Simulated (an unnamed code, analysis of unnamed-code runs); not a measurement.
# V_K centre in CaF2: hyperfine coupling against experiment, part 2 of 2

Subject: V_K centre in CaF2. Wanted: its hyperfine coupling, in one set-up (LDA, 96-site cell, LDA lattice, 420 eV, k: the single point 1/4 1/4 1/4 then 2x2x2 shifted 0.5 0.5 0.5). The model is a cell of 96 host atoms. The isotropic coupling follows from the spin density at the nucleus, the nuclear g-factor and the total spin. A local or semilocal functional is the cheapest first rung.

unnamed code; LDA, 96-site cell, LDA lattice, 420 eV, k: the single point 1/4 1/4 1/4 then 2x2x2 shifted 0.5 0.5 0.5.

So far: Set-up; Relaxation, charge +1.

### Step 2. Relaxation, charge +1 (continued)

Level of this step: plane-wave PAW DFT, LDA; relaxation of all atoms of a defect supercell (unnamed code).

Relaxation path:

| step | energy less that of the first step (eV) | largest force component (eV/Å) |
| --- | --- | --- |
| 1 | 0.0000 | 4.1086 |
| 2 | -0.8498 | 1.5896 |
| 3 | -1.3072 | 0.5328 |
| 4 | -1.3651 | 0.0079 |
| 5 | -1.3652 | 0.0073 |

The run keeps the 4 symmetry operations that it works with, so distortions that break them were not tested.

The atoms that moved most (Å):

| atom | dx | dy | dz | length |
| --- | --- | --- | --- | --- |
| F6 | -0.389 | 0.000 | 0.000 | 0.389 |
| F12 | 0.389 | 0.000 | 0.000 | 0.389 |

The atoms nearest to the centre after the run:

| atom | distance (Å) |
| --- | --- |
| F12 | 1.330 |
| F6 | 1.330 |
| Ca16 | 1.882 |
| Ca27 | 1.882 |
| F8 | 2.977 |
| F7 | 2.977 |
| F22 | 2.977 |
| F33 | 2.977 |
| F20 | 2.977 |
| F31 | 2.977 |
| F9 | 2.977 |
| F10 | 2.977 |

Among the bonds that opened: F6–F12 1.88 to 2.66 Å.

Read from the output:

* free energy: -107736.5163 eV
* smearing term TS: 0.01925 eV
* total moment: 1.000 μB
* integral of the absolute spin density: 1.076 μB
* spin contamination: 1.05e-4

The relaxation ends 14 meV an atom lower, with a largest force component of 0.0073 eV/Å.

### Step 3. Contact spin densities

The relaxed structure is kept, and the final numbers are taken at the final level and k-points.

This step: plane-wave PAW DFT, LDA; single point of a defect supercell.

Contents of point/input.yaml:

```yaml
crystal:
  lattice:
    - [10.6523158, 0.0, 0.0]
    - [0.0, 10.6523158, 0.0]
    - [0.0, 0.0, 10.6523158]
  atoms:
    - { symbol: Ca, position: [1.529e-05, 4.9219e-05, 4.9219e-05] }
    - { symbol: Ca, position: [8.0659e-05, 0.250006014, 0.250006014] }
[... 3 atom lines left out ...]
    - { symbol: F, position: [0.125152242, 0.374997322, 0.374997322] }
    - { symbol: F, position: [0.374992685, 0.125026984, 0.37510627] }
    - { symbol: F, position: [0.374992685, 0.37510627, 0.125026984] }
    - { symbol: F, position: [0.124999149, 0.125018731, 0.375055356] }
    - { symbol: F, position: [0.124999149, 0.375055356, 0.125018731] }
[... 1 atom line left out ...]
    - { symbol: F, position: [0.374847758, 0.375002678, 0.375002678] }
[... 3 atom lines left out ...]
    - { symbol: Ca, position: [0.25, 0.250040559, 0.499959441] }
[... 3 atom lines left out ...]
    - { symbol: F, position: [0.375000851, 0.374944644, 0.624981269] }
[... 1 atom line left out ...]
    - { symbol: F, position: [0.125007315, 0.37489373, 0.624973016] }
[... 4 atom lines left out ...]
    - { symbol: Ca, position: [0.25, 0.499959441, 0.250040559] }
[... 3 atom lines left out ...]
    - { symbol: F, position: [0.375000851, 0.624981269, 0.374944644] }
[... 1 atom line left out ...]
    - { symbol: F, position: [0.125007315, 0.624973016, 0.37489373] }
[... 62 atom lines left out ...]
    - { symbol: F, position: [0.874993553, 0.874987896, 0.874987896] }
total_charge: 1
basis:
  ecutwfc: 420
  xc_grid: 2
hamiltonian:
  xc: lda
kpoints:
  mp_grid: { grid: [2, 2, 2], shift: [0.5, 0.5, 0.5] }
magnetization:
  spin_polarized: true
  initial_magnetization: 1
  spin_locking: { lock_magnetization: hard }
scf:
  occupations: { method: fermi_dirac, width: 0.01 }
  max_iter: 120
output:
  forces: true
  efg: {}
  eigenvalues: true
```

Launch:

```bash
$ dft run input.yaml --threads 2 --pin off --max-ram 4710MiB --backend cpu --events-out ev --progress --plain --runs-dir out
```

Numbers of over 12 decimals in the logs are rounded to 6 here.

The log of the run:

```text
[...]
Crystal: 96 atoms, lattice volume = 1208.738 Å³
Basis set: ecut = 420 eV, 23583 PW (Γ), exchange–correlation on 144×144×144 points (8 copies of the dense FFT grid, shifted against one another)
Bands: 480, of which v1, the nominal top of the filled ones, is band 384 counted from 1 (383 counted from 0)
Symmetry: 4 space group operations
[...]
k-points: 3 of 8
[...]
Starting moments: Σ|m| = 1 μB on 96 of 96 sites
[...]
SCF iter   1: F=—  HF=-107844.471533 eV  |F-HF|=—  |Δ(HF+E_count)|=         —  Δρ=8.79e-2 (↑8.66e-2 ↓8.79e-2)  dr2=3.53e2  dr2_m=5.26e-3  M=1.000 μB ∫|m|=1.018 μB  β_m=0.30  ethr=3.10e-3  ⟨swp⟩=10.7  Hψ=16620  notcnv=0
[...]
atom  16  Ca V_zz =    -0.012371   η = 0.2180   by run symmetry: allowed
[...]
atom  20  F  V_zz =    +0.006004   η = 0.2567   by run symmetry: allowed
[...]
atom  22  F  V_zz =    +0.006190   η = 0.5189   by run symmetry: allowed
[...]
atom  27  Ca V_zz =    -0.012371   η = 0.2180   by run symmetry: allowed
[...]
atom  31  F  V_zz =    +0.006004   η = 0.2567   by run symmetry: allowed
[...]
atom  33  F  V_zz =    +0.006190   η = 0.5189   by run symmetry: allowed
[...]
--- Band table (eV; the first three rows and the last of 6) ---
[...]
[... further k-points left out ...]
[key lines of the parts left out:]
SCF converged after 13 iterations
Magnetization: 1.0000 μB (384.0000 up, 383.0000 down)
Free energy (F): -107736.516277 eV
Fermi energy:    3.497268 (↑ 7.468890, ↓ 3.497268) eV
```

It took 7 min on 2 threads of Arm Neoverse V2, shared host; peak memory 3.8 GiB; 14 min of CPU time.

In the SCF lines HF is the Harris–Foulkes energy and dr2 the Hartree energy of the density residual, in eV; the loop may stop once dr2 is under the threshold and the program's other checks hold. Hψ counts applications of the Hamiltonian.

Read from the output:

```yaml
free_energy: -107736.5163 eV
smearing_term_ts: 0.01925 eV
total_moment: 1.000 μB
integral_of_the_absolute_spin_density: 1.076 μB
spin_contamination: 1.05e-4
```

The atoms' spheres hold 1.01 of the 1 μB, none over 0.02 μB.

Contact couplings A = (2/3) μ0 ge μB gN μN ρs / (2S h), for each element's most abundant magnetic isotope:

| atom | isotope | distance from the centre (Å) | contact spin density (e/Å³) | A (MHz) |
| --- | --- | --- | --- | --- |
| F65 | 19F | 5.49 | 0.00320 | 2.0 |
| F71 | 19F | 5.49 | 0.00320 | 2.0 |
| F77 | 19F | 5.49 | 0.00320 | 2.0 |
| F83 | 19F | 5.49 | 0.00320 | 2.0 |
| F66 | 19F | 6.66 | 0.00319 | 2.0 |
| F72 | 19F | 6.66 | 0.00319 | 2.0 |
| F78 | 19F | 6.66 | 0.00319 | 2.0 |
| F84 | 19F | 6.66 | 0.00319 | 2.0 |
| F42 | 19F | 7.65 | 0.00319 | 2.0 |
| F48 | 19F | 7.65 | 0.00319 | 2.0 |

### Step 4. Outcome

| Property | Result |
| --- | --- |
| 19F of the F2- molecule, contact part | 1.9 MHz |
| integral of the absolute spin density | 1.08 μB |
| time of the whole chain | 13 min on 2 threads |

In words: 19F of the F2- molecule, contact part: computed 1.9 MHz, measured 748.3 MHz; 746.4 MHz (100 %) below the measurement. The spin is not held on one site here (at most 0.02 μB on an atom), so the state computed is not the localised centre that was measured. Semilocal functionals spread the hole over the crystal through their self-interaction error; enough exact exchange binds it in the molecule. Only the isotropic (Fermi contact) part is computed, with core polarisation; no vibrational averaging.

[Logs are printed without paths, hosts, clocks, repeated set-up lines and the standing remarks that a program may print on its own settings, such as how far it seeks lower states.]

[Hosts, paths, dates, database ids (printed as entryN), source tags and the programs' standing remarks are cut or masked in the printed files.]

[For some hosts the program warned that the k-mesh of the response run may be too coarse for force constants and the static dielectric constant; such warnings are not shown here.]
